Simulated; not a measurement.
## The self-interstitial O_i (4-fold void) in SnO2 (P4_2/mnm) at charge −1

How does the lattice of SnO2 (P4_2/mnm) respond to O_i (4-fold void) at charge −1, and which states lie at the filling edge? The model is a cell of 72 host atoms with 1 O put in.

Calculated with an electronic-structure code; plane-wave PAW DFT, PBEsol; relaxation and single points of a defect supercell at fixed charge in a uniform background.

**1. The starting structure**

The cell holds 73 atoms: 24 Sn and 49 O. Cell: a = 9.537 Å, b = 9.538 Å, c = 9.634 Å, α = 90.0°, β = 90.0°, γ = 90.0°. It derives from SnO2 (space group P4_2/mnm). Nearest the centre at fractional (0.250, 0.000, 0.727): O73 at 0.00 Å, O15 at 1.82 Å, O36 at 1.82 Å, O35 at 2.01 Å, O16 at 2.01 Å, Sn14 at 2.45 Å, Sn50 at 2.45 Å, Sn31 at 2.60 Å. The cell carries charge −1.

As a file:

```xyz
73
Lattice="9.5366 0.0000 0.0000 0.0000 9.5379 0.0000 0.0000 0.0000 9.6341" Properties=species:S:1:pos:R:3 pbc="T T T"
Sn    2.3841    2.3845    1.6057
Sn    0.0000    0.0000    0.0000
O     1.4603    1.4609    0.0000
O     3.8444    0.9235    1.6057
O     0.9239    3.8454    1.6057
O     3.3080    3.3080    0.0000
Sn    2.3841    2.3845    4.8171
Sn    0.0000    0.0000    3.2114
O     1.4603    1.4609    3.2114
O     3.8444    0.9235    4.8171
O     0.9239    3.8454    4.8171
O     3.3080    3.3080    3.2114
Sn    2.3841    2.3845    8.0284
Sn    0.0000    0.0000    6.4228
O     1.4603    1.4609    6.4228
O     3.8444    0.9235    8.0284
O     0.9239    3.8454    8.0284
O     3.3080    3.3080    6.4228
Sn    2.3841    7.1534    1.6057
Sn    0.0000    4.7689    0.0000
O     1.4603    6.2299    0.0000
O     3.8444    5.6925    1.6057
O     0.9239    8.6143    1.6057
O     3.3080    8.0770    0.0000
Sn    2.3841    7.1534    4.8171
Sn    0.0000    4.7689    3.2114
O     1.4603    6.2299    3.2114
O     3.8444    5.6925    4.8171
O     0.9239    8.6143    4.8171
O     3.3080    8.0770    3.2114
Sn    2.3841    7.1534    8.0284
Sn    0.0000    4.7689    6.4228
O     1.4603    6.2299    6.4228
O     3.8444    5.6925    8.0284
O     0.9239    8.6143    8.0284
O     3.3080    8.0770    6.4228
Sn    7.1524    2.3845    1.6057
Sn    4.7683    0.0000    0.0000
O     6.2286    1.4609    0.0000
O     8.6127    0.9235    1.6057
O     5.6921    3.8454    1.6057
O     8.0763    3.3080    0.0000
Sn    7.1524    2.3845    4.8171
Sn    4.7683    0.0000    3.2114
O     6.2286    1.4609    3.2114
O     8.6127    0.9235    4.8171
O     5.6921    3.8454    4.8171
O     8.0763    3.3080    3.2114
Sn    7.1524    2.3845    8.0284
Sn    4.7683    0.0000    6.4228
O     6.2286    1.4609    6.4228
O     8.6127    0.9235    8.0284
O     5.6921    3.8454    8.0284
O     8.0763    3.3080    6.4228
Sn    7.1524    7.1534    1.6057
Sn    4.7683    4.7689    0.0000
O     6.2286    6.2299    0.0000
O     8.6127    5.6925    1.6057
O     5.6921    8.6143    1.6057
O     8.0763    8.0770    0.0000
Sn    7.1524    7.1534    4.8171
Sn    4.7683    4.7689    3.2114
O     6.2286    6.2299    3.2114
O     8.6127    5.6925    4.8171
O     5.6921    8.6143    4.8171
O     8.0763    8.0770    3.2114
Sn    7.1524    7.1534    8.0284
Sn    4.7683    4.7689    6.4228
O     6.2286    6.2299    6.4228
O     8.6127    5.6925    8.0284
O     5.6921    8.6143    8.0284
O     8.0763    8.0770    6.4228
O     2.3841    0.0000    7.0045
```

Screening for the image-charge correction: ε∞ = (4.60, 4.60, 4.91), ε0 = (13.48, 13.48, 10.41), from a response run on this crystal (DFPT, PBEsol) at that run's own cell.

The cell's shortest repeat is 9.5 Å.

The run is spin-polarised, with the moment locked to 1 μB.

**2. Relaxation, PBEsol**

Each atom starts 0.05 Å or so off its site in a random direction: a symmetric start keeps its symmetry, and would miss off-centre moves and Jahn–Teller distortions. Forces are taken at one point at (¼, ¼, ¼). The cell holds 1 electron more than the neutral one, with a uniform background that keeps it neutral on the whole. The electron count is odd, so at least one spin is unpaired; this run locks the moment at 1 μB.

qm1_M1.relax/input.yaml reads:

```yaml
crystal:
  lattice:
    - [4.76829321, 0.0, 0.0]
    - [0.0, 4.76893569, 0.0]
    - [0.0, 0.0, 3.21137958]
  atoms:
    - { symbol: Sn, position: [0.5, 0.5, 0.5] }
    - { symbol: Sn, position: [0.0, 0.0, 0.0] }
    - { symbol: O, position: [0.3062512, 0.30634092, 0.0] }
    - { symbol: O, position: [0.8062512, 0.19365908, 0.5] }
    - { symbol: O, position: [0.1937488, 0.80634092, 0.5] }
    - { symbol: O, position: [0.6937488, 0.69365908, 0.0] }
  supercell: [2, 2, 3]
  defects: [{ interstitial: { symbol: O, position: [0.25, 0.0, 0.727055] } }]
total_charge: -1
basis:
  ecutwfc: 420
  xc_grid: 2
hamiltonian:
  xc: pbesol
  pseudopotentials: { kind: paw, paw: { folder: soft_1 }, xc_functional: pbe }
kpoints:
  mp_grid: { grid: [1, 1, 1], shift: [0.25, 0.25, 0.25] }
magnetization:
  spin_polarized: true
  initial_magnetization: 1
  spin_locking: { lock_magnetization: hard }
scf:
  occupations: { method: fixed }
  max_iter: 60
output:
  forces: true
  charged_corrections: { epsilon: [4.6, 4.6, 4.91], static_epsilon: [13.48, 13.48, 10.41] }
relax:
  f_tol: 0.02
  max_steps: 80
  random_displacement: { amplitude: 0.05, seed: 639 }
checkpoint:
  write: "../qm1_M1.relax.run"
  compress: false
  write_wavefunctions: true
  write_every: 100000
```

Launch:

```console
dft run input.yaml --threads 4 --pin off --max-ram 15073MiB --backend cpu --events-out ev --progress --plain --runs-dir out
```

Numbers of over 12 decimals in the logs are rounded to 6 here.

The program printed:

```text
[... repeated set-up lines and file paths are left out, and long positions are rounded to six places ...]
Engine: dft, aarch64-unknown-linux-gnu
Pseudopotentials: kind: paw
Pseudopotential: Sn, paw, valence charge 14, recommended cutoff 420 eV (normal), soft_1/Sn.paw
Pseudopotential: O, paw, valence charge 6, recommended cutoff 420 eV (normal), soft_1/O.paw
Functional definition: PBEsol
  exchange = pbesol_x
  correlation = pbesol_c
Crystal: 73 atoms, lattice volume = 876.309 Å³
Basis set: ecut = 420 eV, 17113 PW (Γ), exchange–correlation on 128×128×144 points (8 copies of the dense FFT grid, shifted against one another)
Bands: 389, of which v1, the nominal top of the filled ones, is band 316 counted from 1 (315 counted from 0)
Symmetry: 1 space group operations
k-points: 1
Non-local potential: Sn, projectors of the file, l = 0: 2, l = 1: 2, l = 2: 2, l = 3: 1
Non-local potential: O, projectors of the file, l = 0: 2, l = 1: 2, l = 2: 1
PAW form: soft (Blöchl's): semilocal exchange-correlation on the pseudo side does not see the compensation charge
PAW frozen core: Sn, regenerated for the run's functional, and the local potential with it (the file was generated under x = pbe(κ = 0.804, μ = 0.219515), c = pbe(β = 0.066725))
PAW frozen core: O, regenerated for the run's functional, and the local potential with it (the file was generated under x = pbe(κ = 0.804, μ = 0.219515), c = pbe(β = 0.066725))
PAW one-centre angular grid: Sn, 590 points (default); XC on 64 Gauss nodes
PAW one-centre angular grid: O, 110 points (default); XC on 64 Gauss nodes
Initial density: superposition of atomic densities (chi_scale 0.1, normalization cell, long waves kept (reshape's long-wave potential 0.25 eV rms))
Starting moments: Σ|m| = 1 μB on 73 of 73 sites
Initial wavefunctions: pseudopotential atomic-orbital guess
Functional: x = pbesol(κ = 0.804, μ = 0.123457), c = pbesol(β = 0.046)
SCF iter   1: F=—  HF=-170267.384382 eV  |F-HF|=—  |Δ(HF+E_count)|=         —  Δρ=4.27e-2 (↑4.05e-2 ↓4.27e-2)  dr2=8.01e1  dr2_m=3.29e-2  M=1.000 μB ∫|m|=1.013 μB  β_m=0.30  ethr=3.10e-3  ⟨swp⟩=4.0  Hψ=2512  notcnv=0  defer=140
preconditioner: auto → Resta (q_TF=auto, 2.583 Å⁻¹)  ε∞=3.5  [insulator: Δε(μ)=0.133 eV  Ē_g=19.761 eV  n_scr=250 (ndim 8)  ℏωp=31.5 eV  f_vac=0.000  ε∞_Penn≈3.5]
spin=Collinear: Resta preconditioning applied to the charge; magnetization (m = ρ↑ − ρ↓) channel mixes plain (no charge-response kernel on spin).
SCF iter   2: F=—  HF=-170262.449646 eV  |F-HF|=—  |Δ(HF+E_count)|=    4.93e0  Δρ=3.58e-2 (↑3.58e-2 ↓2.92e-2)  dr2=3.05e1  dr2_m=6.10e-1  M=1.000 μB ∫|m|=1.063 μB  β_m=0.29  ethr=3.10e-3  ⟨swp⟩=3.5  Hψ=1488  notcnv=0  defer=141
SCF iter   3: F=—  HF=-170259.284933 eV  |F-HF|=—  |Δ(HF+E_count)|=    3.16e0  Δρ=1.95e-2 (↑1.95e-2 ↓1.87e-2)  dr2=7.23e0  dr2_m=5.49e-2  M=1.000 μB ∫|m|=1.018 μB  β_m=0.43  ethr=3.10e-3  ⟨swp⟩=3.0  Hψ=1150  notcnv=0  defer=139
SCF iter   4: F=—  HF=-170258.524483 eV  |F-HF|=—  |Δ(HF+E_count)|=   7.60e-1  Δρ=1.69e-2 (↑7.24e-3 ↓1.69e-2)  dr2=5.87e0  dr2_m=3.49e-1  M=1.000 μB ∫|m|=1.062 μB  β_m=0.45  ethr=1.15e-3  ⟨swp⟩=2.5  Hψ=1196  notcnv=0  defer=139
SCF iter   5: F=—  HF=-170258.044305 eV  |F-HF|=—  |Δ(HF+E_count)|=   4.80e-1  Δρ=3.51e-3 (↑3.44e-3 ↓3.51e-3)  dr2=3.05e-1  dr2_m=1.90e-2  M=1.000 μB ∫|m|=1.045 μB  β_m=0.43  ethr=9.30e-4  ⟨swp⟩=2.5  Hψ=898  notcnv=0  defer=142
SCF iter   6: F=—  HF=-170258.028136 eV  |F-HF|=—  |Δ(HF+E_count)|=   1.62e-2  Δρ=2.48e-3 (↑1.90e-3 ↓2.48e-3)  dr2=4.38e-2  dr2_m=2.24e-2  M=1.000 μB ∫|m|=1.050 μB  β_m=0.56  ethr=4.84e-5  ⟨swp⟩=3.0  Hψ=1043  notcnv=0  defer=143
SCF iter   7: F=—  HF=-170258.052889 eV  |F-HF|=—  |Δ(HF+E_count)|=   2.48e-2  Δρ=2.79e-3 (↑1.15e-3 ↓2.79e-3)  dr2=7.41e-2  dr2_m=2.07e-2  M=1.000 μB ∫|m|=1.057 μB  β_m=0.73  ethr=6.95e-6  ⟨swp⟩=3.0  Hψ=1277  notcnv=0  defer=143
SCF iter   8: F=—  HF=-170258.065275 eV  |F-HF|=—  |Δ(HF+E_count)|=   1.24e-2  Δρ=1.29e-3 (↑1.28e-3 ↓1.29e-3)  dr2=4.30e-2  dr2_m=2.31e-3  M=1.000 μB ∫|m|=1.063 μB  β_m=0.58  ethr=6.95e-6  ⟨swp⟩=3.0  Hψ=1280  notcnv=0  defer=143
SCF iter   9: F=—  HF=-170258.060689 eV  |F-HF|=—  |Δ(HF+E_count)|=   4.59e-3  Δρ=6.76e-4 (↑3.47e-4 ↓6.76e-4)  dr2=6.99e-3  dr2_m=9.97e-4  M=1.000 μB ∫|m|=1.067 μB  β_m=0.78  ethr=6.82e-6  ⟨swp⟩=3.0  Hψ=1359  notcnv=0  defer=143
SCF iter  10: F=—  HF=-170258.062612 eV  |F-HF|=—  |Δ(HF+E_count)|=   1.92e-3  Δρ=5.25e-4 (↑3.33e-4 ↓5.25e-4)  dr2=3.17e-3  dr2_m=9.94e-4  M=1.000 μB ∫|m|=1.080 μB  β_m=0.77  ethr=1.11e-6  ⟨swp⟩=2.0  Hψ=987  notcnv=0  defer=143
SCF iter  11: F=—  HF=-170258.063066 eV  |F-HF|=—  |Δ(HF+E_count)|=   4.53e-4  Δρ=3.27e-4 (↑2.62e-4 ↓3.27e-4)  dr2=7.13e-4  dr2_m=5.56e-4  M=1.000 μB ∫|m|=1.095 μB  β_m=0.88  ethr=5.02e-7  ⟨swp⟩=2.0  Hψ=1274  notcnv=0  defer=140
SCF iter  12: F=—  HF=-170258.064128 eV  |F-HF|=—  |Δ(HF+E_count)|=   1.06e-3  Δρ=2.22e-4 (↑2.22e-4 ↓1.87e-4)  dr2=3.74e-4  dr2_m=2.35e-4  M=1.000 μB ∫|m|=1.131 μB  β_m=0.94  ethr=1.13e-7  ⟨swp⟩=3.0  Hψ=1277  notcnv=0  defer=143
SCF iter  13: F=—  HF=-170258.064680 eV  |F-HF|=—  |Δ(HF+E_count)|=   5.52e-4  Δρ=1.83e-4 (↑1.83e-4 ↓1.82e-4)  dr2=5.19e-4  dr2_m=1.28e-4  M=1.000 μB ∫|m|=1.162 μB  β_m=0.73  ethr=5.92e-8  ⟨swp⟩=3.0  Hψ=1276  notcnv=0  defer=143
SCF iter  14: F=—  HF=-170258.064909 eV  |F-HF|=—  |Δ(HF+E_count)|=   2.29e-4  Δρ=1.16e-4 (↑1.12e-4 ↓1.16e-4)  dr2=1.36e-4  dr2_m=7.74e-5  M=1.000 μB ∫|m|=1.207 μB  β_m=0.96  ethr=5.92e-8  ⟨swp⟩=3.0  Hψ=1397  notcnv=0  defer=143
SCF iter  15: F=—  HF=-170258.065016 eV  |F-HF|=—  |Δ(HF+E_count)|=   1.07e-4  Δρ=1.63e-4 (↑9.35e-5 ↓1.63e-4)  dr2=3.40e-4  dr2_m=5.97e-5  M=1.000 μB ∫|m|=1.215 μB  β_m=0.89  ethr=2.16e-8  ⟨swp⟩=3.0  Hψ=1515  notcnv=0  defer=143
SCF iter  16: F=—  HF=-170258.064995 eV  |F-HF|=—  |Δ(HF+E_count)|=   2.17e-5  Δρ=7.87e-5 (↑7.87e-5 ↓6.83e-5)  dr2=5.07e-5  dr2_m=3.14e-5  M=1.000 μB ∫|m|=1.209 μB  β_m=0.95  ethr=2.16e-8  ⟨swp⟩=2.0  Hψ=1274  notcnv=0  defer=143
SCF iter  17: F=—  HF=-170258.065073 eV  |F-HF|=—  |Δ(HF+E_count)|=   7.83e-5  Δρ=8.46e-5 (↑5.41e-5 ↓8.46e-5)  dr2=1.14e-4  dr2_m=1.07e-5  M=1.000 μB ∫|m|=1.217 μB  β_m=0.81  ethr=8.04e-9  ⟨swp⟩=3.0  Hψ=1394  notcnv=0  defer=143
SCF iter  18: F=—  HF=-170258.065076 eV  |F-HF|=—  |Δ(HF+E_count)|=   3.15e-6  Δρ=4.03e-5 (↑4.03e-5 ↓2.17e-5)  dr2=1.49e-5  dr2_m=4.79e-6  M=1.000 μB ∫|m|=1.220 μB  β_m=0.90  ethr=8.04e-9  ⟨swp⟩=2.5  Hψ=1272  notcnv=0  defer=143
SCF iter  19: F=—  HF=-170258.065092 eV  |F-HF|=—  |Δ(HF+E_count)|=   1.56e-5  Δρ=1.90e-5 (↑1.80e-5 ↓1.90e-5)  dr2=6.79e-6  dr2_m=7.50e-7  M=1.000 μB ∫|m|=1.227 μB  β_m=0.83  ethr=1.58e-9  ⟨swp⟩=4.0  Hψ=2323  notcnv=0
[...]
relax step  12: F+E_penalty+E_count = -170263.20885633 eV  Δ(F+E_penalty+E_count) = -1.170e-2 eV  max|allowed force component| = 3.199e-1 eV/Å  Δτ_max = 0.1953 Å  (9 SCF iters, accepted)
relax step  13: F+E_penalty+E_count = -170263.23938058 eV  Δ(F+E_penalty+E_count) = -3.052e-2 eV  max|allowed force component| = 7.566e-1 eV/Å  Δτ_max = 0.1720 Å  (6 SCF iters, dr2 threshold 1.00e-4 eV, accepted)
relax step  14: F+E_penalty+E_count = -170263.29998115 eV  Δ(F+E_penalty+E_count) = -6.060e-2 eV  max|allowed force component| = 8.472e-1 eV/Å  Δτ_max = 0.1064 Å  (6 SCF iters, dr2 threshold 1.00e-4 eV, accepted)
relax step  15: F+E_penalty+E_count = -170263.46279204 eV  Δ(F+E_penalty+E_count) = -1.628e-1 eV  max|allowed force component| = 3.589e-1 eV/Å  Δτ_max = 0.2000 Å  (6 SCF iters, dr2 threshold 1.00e-4 eV, accepted)
relax step  16: F+E_penalty+E_count = -170263.52498712 eV  Δ(F+E_penalty+E_count) = -6.220e-2 eV  max|allowed force component| = 2.277e-1 eV/Å  Δτ_max = 0.1637 Å  (7 SCF iters, dr2 threshold 2.31e-5 eV, accepted)
relax step  17: F+E_penalty+E_count = -170263.53170873 eV  Δ(F+E_penalty+E_count) = -6.722e-3 eV  max|allowed force component| = 6.985e-2 eV/Å  Δτ_max = 0.0307 Å  (5 SCF iters, dr2 threshold 9.30e-6 eV, accepted)
relax step  18: F+E_penalty+E_count = -170263.53224601 eV  Δ(F+E_penalty+E_count) = -5.373e-4 eV  max|allowed force component| = 3.875e-2 eV/Å  Δτ_max = 0.0047 Å  (6 SCF iters, dr2 threshold 4.59e-7 eV, accepted)
SCF iter   1: F=—  HF=-170263.531000 eV  |F-HF|=—  |Δ(HF+E_count)|=         —  Δρ=1.59e-4 (↑1.59e-4 ↓1.59e-4)  dr2=2.48e-4  dr2_m=1.40e-7  M=1.000 μB ∫|m|=1.037 μB  β_m=0.30  ethr=5.84e-7  ⟨swp⟩=4.0  Hψ=1739  notcnv=0  defer=143
SCF iter   2: F=—  HF=-170263.530966 eV  |F-HF|=—  |Δ(HF+E_count)|=   3.40e-5  Δρ=1.11e-4 (↑1.10e-4 ↓1.11e-4)  dr2=1.22e-4  dr2_m=7.60e-8  M=1.000 μB ∫|m|=1.037 μB  β_m=0.62  ethr=3.93e-8  ⟨swp⟩=2.0  Hψ=848  notcnv=0  defer=139
SCF iter   3: F=—  HF=-170263.530947 eV  |F-HF|=—  |Δ(HF+E_count)|=   1.90e-5  Δρ=1.74e-5 (↑1.74e-5 ↓1.74e-5)  dr2=8.14e-6  dr2_m=2.05e-9  M=1.000 μB ∫|m|=1.037 μB  β_m=0.63  ethr=1.93e-8  ⟨swp⟩=2.0  Hψ=1270  notcnv=0  defer=139
SCF iter   4: F=—  HF=-170263.532323 eV  |F-HF|=—  |Δ(HF+E_count)|=   1.38e-3  Δρ=8.55e-6 (↑8.45e-6 ↓8.55e-6)  dr2=2.28e-6  dr2_m=4.95e-10  M=1.000 μB ∫|m|=1.037 μB  β_m=0.66  ethr=1.29e-9  ⟨swp⟩=2.0  Hψ=1270  notcnv=0  defer=139
SCF iter   5: F=—  HF=-170263.532323 eV  |F-HF|=—  |Δ(HF+E_count)|=   2.35e-7  Δρ=3.57e-6 (↑3.55e-6 ↓3.57e-6)  dr2=4.45e-7  dr2_m=8.34e-11  M=1.000 μB ∫|m|=1.037 μB  β_m=0.63  ethr=3.62e-10  ⟨swp⟩=2.0  Hψ=1270  notcnv=0  defer=139
SCF iter   6: F=-170263.532323 eV  HF=-170263.532323 eV  |F-HF|=1.49e-8  |Δ(HF+E_count)|=   5.76e-8  Δρ=1.19e-6 (↑1.18e-6 ↓1.19e-6)  dr2=5.08e-8  dr2_m=1.18e-11  M=1.000 μB ∫|m|=1.037 μB  ethr=1.58e-11  ⟨swp⟩=4.0  Hψ=2341  notcnv=0
SCF 19 converged in 6 iterations: F = -170263.532323 eV  dr2 = 5.08e-8
relax step  19: F+E_penalty+E_count = -170263.53232288 eV  Δ(F+E_penalty+E_count) = -7.687e-5 eV  max|allowed force component| = 1.116e-2 eV/Å  Δτ_max = 0.0045 Å  (6 SCF iters, accepted)
NSCF: frozen V_eff on 1 k-points
the band table was solved once a step of the walk had ended and its energy, with any forces and stress, was formed, with the checks that follow a solve (3348 applications of the Hamiltonian). They found nothing against the state; [...]
SCF converged after 6 iterations
Stability checked in part: among states of this total moment the steps that led to this state did not find it unstable. No probe was made; neither looks for a lower state of another moment (fixed_total_moment; see scf.lower_state_search)
Magnetization: 1.0000 μB (316.0000 up, 315.0000 down)
Absolute magnetization: 1.0216 μB (∫|ρ↑−ρ↓|, with the PAW one-centre terms)
Spin contamination: 0.0001 ħ² per cell (⟨S²⟩ above its minimum at these occupations)
Per-site moments (μB) at R_I (Å): [(0.0064257, 0.840255), (0.00692293, 0.850001), (0.00915529, 0.840829), [... 70 left out ...]
Free energy (F): -170263.532323 eV
Harris-Foulkes:  -170263.532323 eV  (|F-HF|=1.49e-8)
Internal energy: -170263.532323 eV  (E = F + TS)
E sigma→0 (E₀):  -170263.532323 eV
Fermi energy:    11.296471 (↑ 11.296471, ↓ 9.227262) eV
--- Per-component energies (eV) ---
  E_band       = -1521.836013
  E_kinetic    = 12379.335462
  E_local      = -38431.036724  (includes V_loc(G=0)·N_el)
  E_nonlocal   = 6129.748628
  E_hartree    = 17404.649214
  E_xc         = -6449.336455
  E_vxc        = -6375.090229  (∫ρ·V_xc dr)
  E_paw        = -110905.739693  (= ΣΔE_a)
  E_vpaw       = -10034.138287  (= ΣTr[D̂ρ^β])
  E_aug_tail   = 0.047358  (compensation charges beyond the density's cutoff)
  E_ewald      = -50399.765370
  E_core_change = 8.565257  (= ΣΔE_core)
  E_smearing   = -0.000000  (= −TS)
  E_closure    = -0.000000  (closes the sum)
  E_deformation_potential = -17.632041  (in the stress; not in F)
  Σ components = -170263.532323   (vs F -170263.532323, Δ=0.00e0)
--- Forces (eV/Å), atoms counted from 1 ---
  atom   1  Sn     0.00047907     0.00083697    -0.00051956
  atom   2  Sn     0.00257001     0.00407918    -0.00485323
  [... 10 atoms left out ...]
  atom  13  Sn    -0.00884916    -0.00754785    -0.00743845
  atom  14  Sn     0.01094749     0.00866064    -0.00304316
  atom  15  O      0.00405657    -0.00172601    -0.00598276
  atom  16  O      0.00423748    -0.00099082     0.00234246
  [... 12 atoms left out ...]
  atom  29  O     -0.00169308    -0.00648246    -0.00460575
  [... 1 atom left out ...]
  atom  31  Sn    -0.00131345     0.00609498    -0.00226301
  [... 3 atoms left out ...]
  atom  35  O     -0.00047646    -0.00348435     0.00354166
  atom  36  O      0.00157249    -0.00149044     0.00023232
  [... 13 atoms left out ...]
  atom  50  Sn    -0.00866045     0.00287770    -0.00197744
  [... 22 atoms left out ...]
  atom  73  O     -0.00045264     0.00635067     0.00671308
  max |Σ_I F_I| component: 1.05e-4 eV/Å
--- Charged-cell corrections in eV (Makov–Payne, q = -1.000 e, ε = [13.480, 13.480, 10.410]) ---
  F (periodic)     = -170263.532323  (uncorrected; the corrections below are reported, never added to it)
  E_corr1          = +0.171457  (monopole, q²α_M/2ε̄L, of the cell on which ε is isotropic)
  F Makov-Payne    = -170263.360866  (F + E_corr1; no measured alignment; for a localised charge, not one spread in a band: unchecked)
  no potential alignment in this run, which stands beside a crystal: run the host's input off dft write-host-input, and read the two finished runs by dft place-levels (neither reads a slab, a wire or a sheet, whose cell leaves a vacuum)
--- Band table (eV) ---
  k-point 0 ↑: bands = ["-12.6724", "-11.7163", "-11.6761", "-11.6610", [... 381 left out ...] "19.9469", "20.0298", "20.0673", "20.1315"]
  k-point 0 ↓: bands = ["-12.6625", "-11.7075", "-11.6673", "-11.6530", [... 381 left out ...] "19.9717", "20.0541", "20.0926", "20.1567"]
--- Relaxed structure (19 steps of the walk, 19 accepted, 0 SCFs on fresh bases) ---
  F+E_penalty+E_count = -170263.53232288 eV   max|allowed force component| = 1.116e-2 eV/Å
  atoms:
    - { symbol: Sn, position: [0.249457, 0.245442, 0.167318] }
    - { symbol: Sn, position: [0.001698, -0.001503, -1.5914172590327772e-5] }
    [... 10 atoms left out ...]
    - { symbol: Sn, position: [0.258326, 0.258438, 0.842818] }
    - { symbol: Sn, position: [-0.005747, -0.009722, 0.667313] }
    - { symbol: O, position: [0.103391, 0.188533, 0.713061] }
    - { symbol: O, position: [0.402981, 0.097930, 0.832492] }
    [... 12 atoms left out ...]
    - { symbol: O, position: [0.084474, 0.884577, 0.497791] }
    [... 1 atom left out ...]
    - { symbol: Sn, position: [0.251746, 0.748091, 0.833547] }
    [... 3 atoms left out ...]
    - { symbol: O, position: [0.099299, 0.902968, 0.832045] }
    - { symbol: O, position: [0.349508, 0.843885, 0.665445] }
    [... 13 atoms left out ...]
    - { symbol: Sn, position: [0.500030, -0.000705, 0.664875] }
    [... 22 atoms left out ...]
    - { symbol: O, position: [0.192220, 0.099326, 0.621348] }
```

Elapsed: 10 min, on 4 threads of Arm Neoverse V2, shared host; peak memory 3.7 GiB; 41 min of CPU time.

Relaxation path:

```tsv
step	energy less that of the first step (eV)	largest force component (eV/Å)
1	0.0000	5.2256
2	-3.1573	3.2977
3	-4.3331	0.9681
4	-4.7683	0.7064
5	-4.9671	0.7389
6	-5.0755	0.3288
7	-5.1040	0.3960
8	-5.1285	0.2385
9	-5.1314	0.0459
10	-5.1318	0.0231
11	-5.1321	0.0368
12	-5.1438	0.3199
13	-5.1743	0.7566
14	-5.2349	0.8472
15	-5.3977	0.3589
16	-5.4599	0.2277
17	-5.4666	0.0698
18	-5.4672	0.0387
19	-5.4672	0.0112
```

The atoms that moved most (Å, from the sites as typed, ahead of the random displacement, the mean shift of all atoms taken out):

```tsv
atom	dx	dy	dz	length
O73	-0.556	0.948	-1.017	1.497
O15	-0.480	0.338	0.449	0.738
O29	-0.124	-0.177	-0.019	0.217
O52	-0.143	-0.155	0.035	0.213
O10	0.140	0.053	-0.059	0.161
O17	0.084	0.107	0.075	0.155
Sn13	0.074	0.081	0.093	0.144
Sn7	0.113	0.041	-0.077	0.143
```

The largest force component ends at 0.0112 eV/Å, within the tolerance of 0.02 eV/Å. The energy fell by 5.47 eV, counted from the randomly displaced start.

Neighbours of O73 at the end:

```tsv
atom	distance (Å)
O15	1.491
Sn7	2.047
Sn14	2.200
O10	2.483
O29	2.582
Sn13	2.693
O18	2.794
O9	2.842
O16	2.860
O36	2.892
O35	2.901
```

Among the atoms that came to bonding distance: O15–O73 1.49 Å (from 1.82).

[end of part 1 of 2]

[Logs are printed without paths, hosts, clocks, repeated set-up lines and the standing remarks that a program may print on its own settings, such as how far it seeks lower states.]

[Hosts, paths, dates, database ids (printed as entryN), source tags and the programs' standing remarks are cut or masked in the printed files.]

[A defect's name tells the site on which it was built; relaxed atoms can leave that site.]

[For some hosts the program warned that the k-mesh of the response run may be too coarse for force constants and the static dielectric constant; such warnings are not shown here.]
